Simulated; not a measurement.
# From LDA to G0W0: ZnSiAs2 (I-42d), part 2 of 2

How far does one-shot GW move the LDA gap of ZnSiAs2 (I-42d)?

LDA, then G0W0 on it, plane waves, PAW. Known limits of the many-body steps: finite bands, screening cutoff and k mesh; no spin-orbit coupling in G0W0; d shells not analysed.

So far. Step 2 (Bands along the symmetry lines): Over mesh and path the gap is 0.941 eV, direct, at k = Γ. Step 3 (The quasiparticle correction): Over 8 of 13 irreducible mesh points the G0W0 gap is 1.612 eV, direct, at k = Γ. The LDA gap of this run on the mesh is 0.940 eV. Other states bound it: the two that bound the G0W0 gap lie 1.070 eV apart in LDA, so state for state the correction is 1.612 − 1.070 = +0.542 eV, while gap against gap it is 1.612 − 0.940 = +0.672 eV.

In doubt: masses and optical values from hybrid runs of this build are listed as unsure (in some of the runs), which bears on the screening that GW takes from such a start.

## 4. Spin-orbit coupling

This run has two-component orbitals with spin-orbit coupling.

This step: DFT, LDA with spin-orbit coupling, plane waves, PAW; PAW set soft_1.

Input file input.yaml:

```yaml
crystal:
  lattice:
    - [-2.8034814401, 2.8034814401, 5.4693400406]
    - [2.8034814401, -2.8034814401, 5.4693400406]
    - [2.8034814401, 2.8034814401, -5.4693400406]
  atoms:
    - { symbol: Zn, position: [0.0, 0.0, 0.0] }
    - { symbol: Zn, position: [0.75, 0.25, 0.5] }
    - { symbol: Si, position: [0.5, 0.5, 0.0] }
    - { symbol: Si, position: [0.25, 0.75, 0.5] }
    - { symbol: As, position: [0.875, 0.86220828, 0.48720828] }
    - { symbol: As, position: [0.13779172, 0.625, 0.01279172] }
    - { symbol: As, position: [0.61220828, 0.125, 0.98720828] }
    - { symbol: As, position: [0.375, 0.38779172, 0.51279172] }
kpoints:
  mp_grid: { grid: [6, 6, 6] }
  band_path:
    path:
      - [0.0, 0.0, 0.0]
      - [0.0, 0.0, 0.5]
      - [0.25, 0.25, 0.25]
      - [0.0, 0.5, 0.0]
      - [0.5, 0.5, -0.5]
      - [0.3156849, 0.6843151, -0.3156849]
      - [-0.3156849, 0.3156849, 0.3156849]
      - [-0.1313698, 0.1313698, 0.5]
    npoints: 1
hamiltonian:
  xc: lda
  pseudopotentials: { kind: paw_fr, paw: { folder: soft_1 }, xc_functional: pbe }
scf:
  occupations: { method: fermi_dirac, width: 0.02 }
  n_extra_bands: 12
magnetization:
  noncollinear: true
  spin_orbit: true
output:
  eigenvalues: true
```

Started as:

```bash
$ dft run input.yaml --threads 24 --pin off --max-ram 82944MiB --backend cuda --events-out ev --progress --plain --runs-dir out --devices 1 --max-vram 78GiB
```

Numbers of over 12 decimals in the logs are rounded to 6 here.

The program printed:

```text
[...]
GPUs: using 1 of 1 available (devices: 1).
[...]
non-collinear run that drives no moment, with spin-orbit: no starting moment large enough to seed its density (crystal.atoms[].spin), no starting occupations that ask for one, no magnetisation constraint and no magnetic field, so the semilocal B_xc is pinned to zero
concurrent solve slots: 15 of 24 are kept, ahead of what memory takes: no pass of the eigensolver takes more rounds on 15
[...]
Crystal: 8 atoms, lattice volume = 171.945 Å³
Basis set: ecut = 420 eV, 3387 PW (Γ)
Bands: 104, of which v1, the nominal top of the filled ones, is band 92 counted from 1 (91 counted from 0)
Symmetry: 8 space group operations + 8 with time reversal
[...]
k-points: 30 of 216 (time reversal used)
Projection manifold: j_resolved (fully-relativistic pseudo-atomic orbitals)
[...]
SCF iter   1: F=—  HF=-26807.119446 eV  |F-HF|=—  |Δ(HF+E_count)|=         —  Δρ=3.90e-2  dr2=2.12e0  dr2_m=0.00e0 (ungated)  ethr=3.10e-3  |M|=0.00e0 ∫|m|=0.00e0 μB  |m|>n=0.0e0 m-floor=0.0e0 τ_xc=0.0e0  β_m=0.30  ⟨swp⟩=8.0  Hψ=16680  notcnv=0  defer=2
[...]
spin=Noncollinear: Resta preconditioning applied to the charge; magnetization (m_x, m_y, m_z) channels mix plain (no charge-response kernel on spin).
SCF iter   2: F=—  HF=-26806.827491 eV  |F-HF|=—  |Δ(HF+E_count)|=   2.92e-1  Δρ=2.67e-2  dr2=1.07e0  dr2_m=0.00e0 (ungated)  ethr=2.30e-3  |M|=0.00e0 ∫|m|=0.00e0 μB  |m|>n=0.0e0 m-floor=0.0e0 τ_xc=0.0e0  β_m=0.61  ⟨swp⟩=2.0  Hψ=3886  notcnv=0  defer=162
SCF iter   3: F=—  HF=-26806.587154 eV  |F-HF|=—  |Δ(HF+E_count)|=   2.40e-1  Δρ=1.14e-2  dr2=1.60e-1  dr2_m=0.00e0 (ungated)  ethr=1.16e-3  |M|=0.00e0 ∫|m|=0.00e0 μB  |m|>n=0.0e0 m-floor=0.0e0 τ_xc=0.0e0  β_m=0.54  ⟨swp⟩=2.1  Hψ=4467  notcnv=0  defer=162
[...]
SCF 1 converged in 9 iterations: F = -26806.519700 eV  dr2 = 4.63e-8
[...]
SCF converged after 9 iterations
[...]
Fermi energy:    7.874224 eV
[...]
--- Band table (eV; the first three rows and the last of 30) ---
[...]
```

The job ended after 2.3 s (1 × NVIDIA GB200 (shared by 2 runs) with 24 threads of Arm Neoverse V2, shared host; peak memory 1.3 GiB).

This step gave:

```yaml
gap: 0.8775 eV
valence_top_at: Γ
conduction_bottom_at: Γ
least_direct_gap: 0.8775 eV
```

Over mesh and listed points the gap is 0.877 eV, direct, at k = Γ. LDA+SOC against LDA: 0.877 − 0.941 = −0.064 eV, with the same mesh, set of files (read in its fully relativistic form for the spin-orbit run) and cutoff, and both edges at the same k points. The spin-orbit run sees mesh and listed points alone, so its gap is an upper bound: the coupling can move an edge off these points, the more so as this crystal has no centre of inversion, and the change over the zone, its sign included where it is small, is not known.

## 5. The runs together

Each gap is the least one over the points named; times are wall times on shared hosts, not benchmarks. A G0W0 time includes the run's own self-consistent start. Runs with listed points see these and the mesh alone, so an edge that moves elsewhere is missed. Rows marked * are further runs, not shown as steps, whose inputs differ from the G0W0 step on the same start in the columns given; solver thresholds can differ too.

| level | mesh | files, cutoff | bands summed, screening | points | gap (eV) | valence top | conduction bottom | least direct gap (eV) | time |
| --- | --- | --- | --- | --- | --- | --- | --- | --- | --- |
| LDA | 6×6×6 | soft_1 PAW, 420 eV | - | mesh and path | 0.941 | Γ | Γ | 0.941 | 1.6 s |
| LDA+SOC | 6×6×6 | soft_1 PAW, 420 eV | - | mesh and listed points | 0.877 | Γ | Γ | 0.877 | 2.3 s |
| G0W0@LDA* | 4×4×4 | soft_1 PAW, 420 eV | 200, 54 eV | 9 of 13 irreducible mesh points | 1.369 | Γ | Γ | 1.369 | 5.2 s |
| G0W0@LDA* | 4×4×4 | soft_1 PAW, 420 eV | 484, 108 eV | 8 of 13 irreducible mesh points | 1.541 | Γ | Γ | 1.541 | 11 s |
| G0W0@LDA | 4×4×4 | soft_1 PAW, 420 eV | 988, 180 eV | 8 of 13 irreducible mesh points | 1.612 | Γ | Γ | 1.612 | 39 s |
| G0W0@LDA* | 4×4×4 | soft_1 PAW, 420 eV | 484, 108 eV, plasmon pole | 8 of 13 irreducible mesh points | 1.508 | Γ | Γ | 1.508 | 9.8 s |

## 6. What came out

```
LDA gap over mesh and path                        : 0.941 eV, direct, at k = Γ
G0W0@LDA gap over 8 of 13 irreducible mesh points : 1.612 eV, direct, at k = Γ
LDA+SOC gap over mesh and listed points           : 0.877 eV
estimated limit in bands and cutoff, on this mesh : 1.680 eV
GW settings                                       : 4×4×4 mesh, 942 empty bands, screening to 180 eV, PAW set soft_1 files
known limits                                      : finite bands, screening cutoff and k mesh; no spin-orbit coupling in G0W0; d shells not analysed
```

**Reading.** Over 8 of 13 irreducible mesh points the G0W0 gap is 1.612 eV, direct, at k = Γ. The LDA gap of this run on the mesh is 0.940 eV. Other states bound it: the two that bound the G0W0 gap lie 1.070 eV apart in LDA, so state for state the correction is 1.612 − 1.070 = +0.542 eV, while gap against gap it is 1.612 − 0.940 = +0.672 eV. The valence state moves by 6.977 − 7.372 = −0.395 eV and the conduction state by 8.589 − 8.442 = +0.147 eV, on the run's own scale; with 200 bands the edge states move by +0.089 and +0.389 eV, so the split between the edges depends on the bands and cutoff. Both edges that LDA shows over mesh and path lie at k points where levels were corrected. Levels at other points were not corrected, so a lower G0W0 gap elsewhere in the zone is not ruled out. From 200 bands and 54 eV to 988 bands and 180 eV the gap moves by 1.612 − 1.369 = +0.243 eV (rung by rung 1.369, 1.541, 1.612 eV); bands and screening cutoff rise together, so their parts are not told apart. A line in one over the bands through the two highest rungs gives 1.612 + (1.612 − 1.541) × 484 / (988 − 484) = 1.680 eV, and through the pair below 1.541 + (1.541 − 1.369) × 200 / (484 − 200) = 1.662 eV. The two agree within 0.03 eV and the same two states bound the gap in each rung, so 1.680 eV is taken as an estimate of the limit on this mesh. With the plasmon pole model in place of the contour deformation model and all else as in the G0W0@LDA row with 484 bands, the gap differs by 1.508 − 1.541 = −0.033 eV. G0W0 on other starts in this series, not shown as steps and not all at these settings: 1.883 eV on HSE06 (4×4×4, soft_1 PAW, 484 bands, 108 eV) and 2.044 eV on PBE0 (4×4×4, soft_1 PAW, 484 bands, 108 eV). LDA+SOC against LDA: 0.877 − 0.941 = −0.064 eV, with the same mesh, set of files (read in its fully relativistic form for the spin-orbit run) and cutoff, and both edges at the same k points. The spin-orbit run sees mesh and listed points alone, so its gap is an upper bound: the coupling can move an edge off these points, the more so as this crystal has no centre of inversion, and the change over the zone, its sign included where it is small, is not known. What spin-orbit coupling does to the G0W0 levels was not computed, so no sum with the G0W0 gap is formed. The G0W0 runs are scalar-relativistic. One-shot GW is known to converge slowly in bands for compounds with shallow d shells. The cell holds Zn; the filling of the d shell and its place against the gap were not analysed here. No pair of G0W0 runs that differ in the mesh alone is shown (4×4×4 is a supercell whose nearest images lie 22 Å apart), so the error from the mesh is not known here. G0W0@LDA runs of this series with other atomic data on the same mesh, not shown as steps, give 1.537 eV (hard PAW, 660 eV, 492 bands, screening to 108 eV; the table's row with the same empty bands and screening cutoff has 1.541 eV); where bands and cutoffs differ too, the part of the files is not isolated.

[Paths, hosts, dates, memory and timing lines, banners, echoed tables and standing remarks are left out of the program output.]

[Logs are printed without paths, hosts, clocks, repeated set-up lines and the standing remarks that a program may print on its own settings, such as how far it seeks lower states.]

[Runs of the session that timed out or met a known fault of the program may be left out.]

[Cells called generated may have been cut or substituted from an entry of the Crystallography Open Database or the Materials Project.]

[Hosts, paths, dates, database ids (printed as entryN), source tags and the programs' standing remarks are cut or masked in the printed files.]

[Where an RPA ε∞ is given, it is that of the G0W0 mesh and is not shown converged in it. Names of k-points follow the symmetry that the program found, which can be lower than the space group named. Band edges on a path are those of the sampled points; other points can move an edge, and change direct to indirect where valleys lie close.]

[Hybrid gaps are those of their k-mesh and are not shown converged in it.]
